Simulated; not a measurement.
# V_C-V_C (−1) in a 128-atom cell of C (Fd-3m), part 2 of 2

Wanted: the geometry of V_C-V_C at charge −1 in C (Fd-3m), and the states that it brings. We take a cell of 128 host atoms with 2 C taken out.

Plane-wave PAW DFT, PBEsol; relaxation and single points of a defect supercell at fixed charge in a uniform background.

So far: Set-up; Relaxing the atoms, PBEsol.

## (3) Levels and charges at this geometry

Level of this step: plane-wave PAW DFT, PBEsol; single point of a charged defect supercell on the structure relaxed with PBEsol; PAW set soft_1.

The relaxed structure is kept and the sampling changed to a 2×2×2 shifted mesh. This run also reports how far each state near the gap is spread, and the spin density at the nuclei.

The sampling is now a 2×2×2 shifted mesh.

qm1_M1.point/input.yaml

```yaml
crystal:
  checkpoint: "../qm1_M1.relax.run"
  host: checkpoint
total_charge: -1
basis:
  ecutwfc: 420
  xc_grid: 2
hamiltonian:
  xc: pbesol
  pseudopotentials: { kind: paw, paw: { folder: soft_1 }, xc_functional: pbe }
kpoints:
  mp_grid: { grid: [2, 2, 2], shift: [0.5, 0.5, 0.5] }
magnetization:
  spin_polarized: true
  initial_magnetization: 1
  spin_locking: { lock_magnetization: hard }
scf:
  occupations: { method: fermi_dirac, width: 0.01 }
  max_iter: 100
output:
  forces: true
  eigenvalues: true
  charged_corrections:
    epsilon: 5.87
    static_epsilon: 5.87
    defect_position: [0.40625, 0.53125, 0.53125]
  eigenstates: { localisation: true }
  populations: true
  efg: {}
checkpoint:
  read: "../qm1_M1.relax.run"
  write: "../qm1_M1.point.run"
  compress: false
  write_wavefunctions: false
  write_every: 100000
```

The run is started by

```console
> dft run input.yaml --threads 4 --pin off --max-ram 15073MiB --backend cpu --events-out ev --progress --plain --runs-dir out
```

Numbers of over 12 decimals in the logs are rounded to 6 here.

Output:

```text
[...]
crystal.checkpoint: the structure is that of <dir>, a `relax` run, at its step 7: its result, under pbesol at a charge of -1 e; 126 atoms read, 0 with a starting moment; crystal.structure_sha256 for this input is
[...]
Crystal: 126 atoms, lattice volume = 718.100 Å³
Basis set: ecut = 420 eV, 14163 PW (Γ), exchange–correlation on 144×144×144 points (8 copies of the dense FFT grid, shifted against one another)
Bands: 379, of which v1, the nominal top of the filled ones, is band 253 counted from 1 (252 counted from 0)
Symmetry: 1 space group operations
[...]
k-points: 4 of 8 (time reversal used)
[...]
Stability of the state it starts from, as read at its close in the collinear treatment: not read negative (Ritz values of 1 − χ₀K, real part plus size of imaginary part, from 0.55 to 1.5, by its mixing steps under no symmetry); [...]
Starting moments: Σ|m| = 1 μB on 126 of 126 sites; this step starts from the density that it was given
[...]
SCF iter  14: F=-31056.265037 eV  HF=-31056.265037 eV  |F-HF|=4.22e-9  |Δ(HF+E_count)|=   1.06e-9  Δρ=4.32e-7 (↑4.13e-7 ↓4.32e-7)  dr2=5.30e-9  dr2_m=5.29e-10  M=1.000 μB ∫|m|=2.192 μB  ethr=3.59e-12  ⟨swp⟩=3.4  Hψ=5315  notcnv=0
SCF 1 converged in 14 iterations: F = -31056.265037 eV  dr2 = 5.30e-9
[...]
SCF converged after 14 iterations
[...]
Magnetization: 1.0000 μB (253.0000 up, 252.0000 down)
Absolute magnetization: 2.1950 μB (∫|ρ↑−ρ↓|, with the PAW one-centre terms)
[...]
Per-site moments (μB) at R_I (Å): [(-0.000274678, 0.634803), (0.000381598, 0.634579), (-0.000514362, 0.634711), [... 123 left out ...]
Free energy (F): -31056.265037 eV
[...]
Internal energy: -31056.264911 eV  (E = F + TS)
E sigma→0 (E₀):  -31056.264974 eV
Entropy (-TS):   -0.000125 eV (-0.001 meV/atom)
Fermi energy:    14.839652 (↑ 14.942079, ↓ 14.715825) eV
[...]
--- Forces (eV/Å), atoms counted from 1 ---
  atom   1  C      0.02769978     0.03492488     0.03632856
  atom   2  C     -0.02897160    -0.02827752    -0.02892081
  [... 45 atoms left out ...]
  atom  48  C      0.05803624     0.03356553    -0.03944332
  [... 4 atoms left out ...]
  atom  53  C      0.09805830     0.08210891     0.07843298
  atom  54  C     -0.13682658    -0.03288074     0.16468494
  [... 4 atoms left out ...]
  atom  59  C      0.05765939    -0.04135806     0.03585622
  atom  60  C     -0.13367301     0.16637474    -0.03312931
  [... 16 atoms left out ...]
  atom  77  C      0.23346169    -0.12963004     0.01655689
  atom  78  C     -0.13006237     0.07731707    -0.05029661
  [... 4 atoms left out ...]
  atom  83  C      0.23332292     0.01815367    -0.12900002
  atom  84  C     -0.15688886    -0.12402737    -0.12020281
  [... 4 atoms left out ...]
  atom  89  C     -0.12590152    -0.04810545     0.07563641
  [... 37 atoms left out ...]
  max |Σ_I F_I| component: 1.09e-5 eV/Å
--- PAW observables at the nuclei: V_zz in 10²¹ V/m², potentials from the cell's mean, atoms counted from 1 ---
  [... 94 lines on atoms farther from the defect left out ...]
  atom  48  C  V_zz =    +0.661500   η = 0.3256   by run symmetry: allowed
            electrostatic potential = -418.965440 V   contact ρ = 860.098841 e/Å³   contact ρ_s (e/Å³): all electrons +0.062674, valence +0.066326
  [... 8 lines on atoms farther from the defect left out ...]
  atom  53  C  V_zz =    -0.674862   η = 0.0845   by run symmetry: allowed
[...]
atom  54  C  V_zz =    +0.638613   η = 0.2002   by run symmetry: allowed
[...]
atom  59  C  V_zz =    +0.662227   η = 0.3241   by run symmetry: allowed
[...]
atom  60  C  V_zz =    +0.643497   η = 0.1995   by run symmetry: allowed
[...]
atom  77  C  V_zz =    -0.333793   η = 0.3992   by run symmetry: allowed
[...]
atom  78  C  V_zz =    +0.621844   η = 0.7522   by run symmetry: allowed
[...]
atom  83  C  V_zz =    -0.335341   η = 0.3991   by run symmetry: allowed
[...]
atom  84  C  V_zz =    -0.841414   η = 0.0314   by run symmetry: allowed
[...]
atom  89  C  V_zz =    +0.620563   η = 0.7557   by run symmetry: allowed
[...]
--- Charged-cell corrections in eV (Makov–Payne, q = -1.000 e, ε = 5.870) ---
[...]
E_corr1          = +0.395605  (monopole, q²α_M/2εL)
[...]
--- Band table (eV; the first three rows and the last of 8) ---
[...]
[... further k-points left out ...]
--- Löwdin populations: 126 sites ---
  site symbol       q [e]    m [muB]
     0      C      3.9919    -0.0005
     1      C      3.9919     0.0007
  [... 45 atoms left out ...]
    47      C      3.9790     0.0035
  [... 4 atoms left out ...]
    52      C      4.0884    -0.4320
    53      C      4.0611     0.0730
  [... 4 atoms left out ...]
    58      C      3.9791     0.0034
    59      C      4.0608     0.0752
  [... 16 atoms left out ...]
    76      C      4.0791     0.3457
    77      C      3.9791    -0.0074
  [... 4 atoms left out ...]
    82      C      4.0792     0.3462
    83      C      4.0996     0.4202
  [... 4 atoms left out ...]
    88      C      3.9791    -0.0074
  [... 37 atoms left out ...]
  spilling = 0.003523 (of n_electrons = 505.000000)
```

Run time: 4.3 min. Hardware: 4 threads of Arm Neoverse V2, shared host; peak memory 5.4 GiB; 16 min of CPU time.

Under PBEsol at a 2×2×2 shifted mesh the largest force component on this structure is 0.23 eV/Å, so it isn't at rest in these settings.

From eigenstates.tsv, first k-point; energies on the run's zero. The participation number counts the atoms that a state is spread over, of 126; bands count from 0.

| spin | band | energy (eV) | occupation | participation | largest share on | share |
| --- | --- | --- | --- | --- | --- | --- |
| down | 246 | 11.994 | 1.00 | 42.1 | C53 | 0.08 |
| down | 247 | 12.203 | 1.00 | 110.6 | C84 | 0.02 |
| down | 248 | 12.690 | 1.00 | 114.9 | C93 | 0.01 |
| down | 249 | 12.745 | 1.00 | 23.3 | C77 | 0.11 |
| down | 250 | 12.944 | 1.00 | 69.9 | C84 | 0.05 |
| down | 251 | 14.566 | 1.00 | 7.0 | C53 | 0.34 |
| down | 252 | 14.958 | 0.00 | 9.1 | C60 | 0.21 |
| down | 253 | 15.660 | 0.00 | 6.4 | C84 | 0.37 |
| down | 254 | 15.969 | 0.00 | 8.5 | C77 | 0.22 |
| down | 255 | 17.774 | 0.00 | 109.1 | C13 | 0.01 |
| down | 256 | 17.805 | 0.00 | 110.7 | C20 | 0.01 |
| up | 247 | 12.183 | 1.00 | 105.2 | C53 | 0.02 |
| up | 248 | 12.475 | 1.00 | 20.6 | C60 | 0.12 |
| up | 249 | 12.661 | 1.00 | 112.8 | C77 | 0.01 |
| up | 250 | 12.899 | 1.00 | 120.2 | C53 | 0.02 |
| up | 251 | 14.535 | 1.00 | 7.0 | C84 | 0.35 |
| up | 252 | 14.560 | 1.00 | 10.7 | C77 | 0.17 |
| up | 253 | 15.457 | 0.00 | 10.0 | C60 | 0.18 |
| up | 254 | 15.467 | 0.00 | 6.2 | C53 | 0.38 |
| up | 255 | 17.769 | 0.00 | 108.8 | C4 | 0.01 |
| up | 256 | 17.797 | 0.00 | 111.2 | C116 | 0.01 |
| up | 257 | 17.800 | 0.00 | 119.5 | C94 | 0.01 |

Valence electrons by atom (Löwdin), nearest atoms first, with the excess over far atoms of the same element, which can also hold differences between inequivalent host sites (the log counts sites from 0):

| atom | distance from the centre (Å) | electrons | excess |
| --- | --- | --- | --- |
| C60 | 2.00 | 4.061 | 0.069 |
| C54 | 2.00 | 4.061 | 0.069 |
| C83 | 2.00 | 4.079 | 0.087 |
| C77 | 2.01 | 4.079 | 0.087 |
| C84 | 2.02 | 4.100 | 0.108 |
| C53 | 2.03 | 4.088 | 0.096 |
| C59 | 2.58 | 3.979 | -0.013 |
| C48 | 2.59 | 3.979 | -0.013 |

The largest moments in the atoms' spheres: C53 -0.19, C84 0.19, C83 0.15, C77 0.15, C60 0.03, C54 0.03 μB.

Isotropic hyperfine couplings from the contact spin densities (Fermi contact term with core polarisation, no dipolar part), the largest:

| atom | isotope | distance from the centre (Å) | contact spin density (e/Å³) | A (MHz) |
| --- | --- | --- | --- | --- |
| C84 | 13C | 2.02 | 1.01 | 167.9 |
| C83 | 13C | 2.00 | 0.922 | 153.6 |
| C77 | 13C | 2.01 | 0.922 | 153.5 |
| C53 | 13C | 2.03 | -0.898 | -149.6 |
| C60 | 13C | 2.00 | 0.137 | 22.8 |
| C92 | 13C | 4.05 | 0.133 | 22.2 |
| C86 | 13C | 4.05 | 0.133 | 22.2 |
| C54 | 13C | 2.00 | 0.131 | 21.9 |
| C51 | 13C | 4.05 | -0.127 | -21.1 |
| C45 | 13C | 4.05 | -0.127 | -21.1 |

From the caveats of place-levels on the PBEsol run of this state at a 2×2×2 shifted mesh, each cut to its opening words:

- charge −1 (1 μB): it parts from the run at its places by a charge that spreads by about 1.6 Å along one vector (1.4 Å or more is wide), by its potential at epsilon 5.87, taken [...]
- charge −1 (1 μB): its moments are held at its close (magnetization.spin_locking), by a field of 0.043 eV a Bohr magneton, and its energy and levels are of the state that this [...]

## (4) Summary of results

| Property | Result |
| --- | --- |
| charge | −1 |
| total moment | 1.00 μB, locked in the input |
| energy gained in the first finished relaxation of this state as set up | 7.13 eV, from the randomly displaced start |
| largest displacement from the ideal sites | 0.10 Å |
| atoms nearest to the centre | C 2.00, C 2.00, C 2.00, C 2.01, C 2.02, C 2.03 Å |
| correction by place-levels, image charge and alignment (PBEsol) | 0.71 eV |
| states at the filling edge | highest filled above lowest empty |

In words: At charge −1 the cell relaxes by 7.13 eV from its start (a figure that depends in part on that start) in its first finished relaxation; after the last one (PBEsol) atoms stand up to 0.10 Å from the ideal sites. place-levels (PBEsol) holds charge −1 at 1 μB, and puts (0/−1) at 1.83 eV and (−1/−2) at 2.98 eV above the valence top, with a gap of 4.02 eV. The energy fell by 7.128 eV from the randomly displaced start; against the sites as typed, C53 ends farthest off, by 0.10 Å. Against a neutral run at the same places, place-levels reads the difference in charge as wide (1.55 Å where it is widest against the cell, wide from 1.42 Å); the carrier so read can be that of either run. Under PBEsol at a 2×2×2 shifted mesh, the highest filled level lies above the lowest empty one, over k-points or spin channels, under a smearing of 0.01 eV. Keep in mind: PBEsol makes the gap too small and tends to spread out bound carriers; force components of up to 0.23 eV/Å remain in a run at the final settings.

[Logs are printed without paths, hosts, clocks, repeated set-up lines and the standing remarks that a program may print on its own settings, such as how far it seeks lower states.]

[Hosts, paths, dates, database ids (printed as entryN), source tags and the programs' standing remarks are cut or masked in the printed files.]

[A defect's name tells the site on which it was built; relaxed atoms can leave that site.]

[For some hosts the program warned that the k-mesh of the response run may be too coarse for force constants and the static dielectric constant; such warnings are not shown here.]
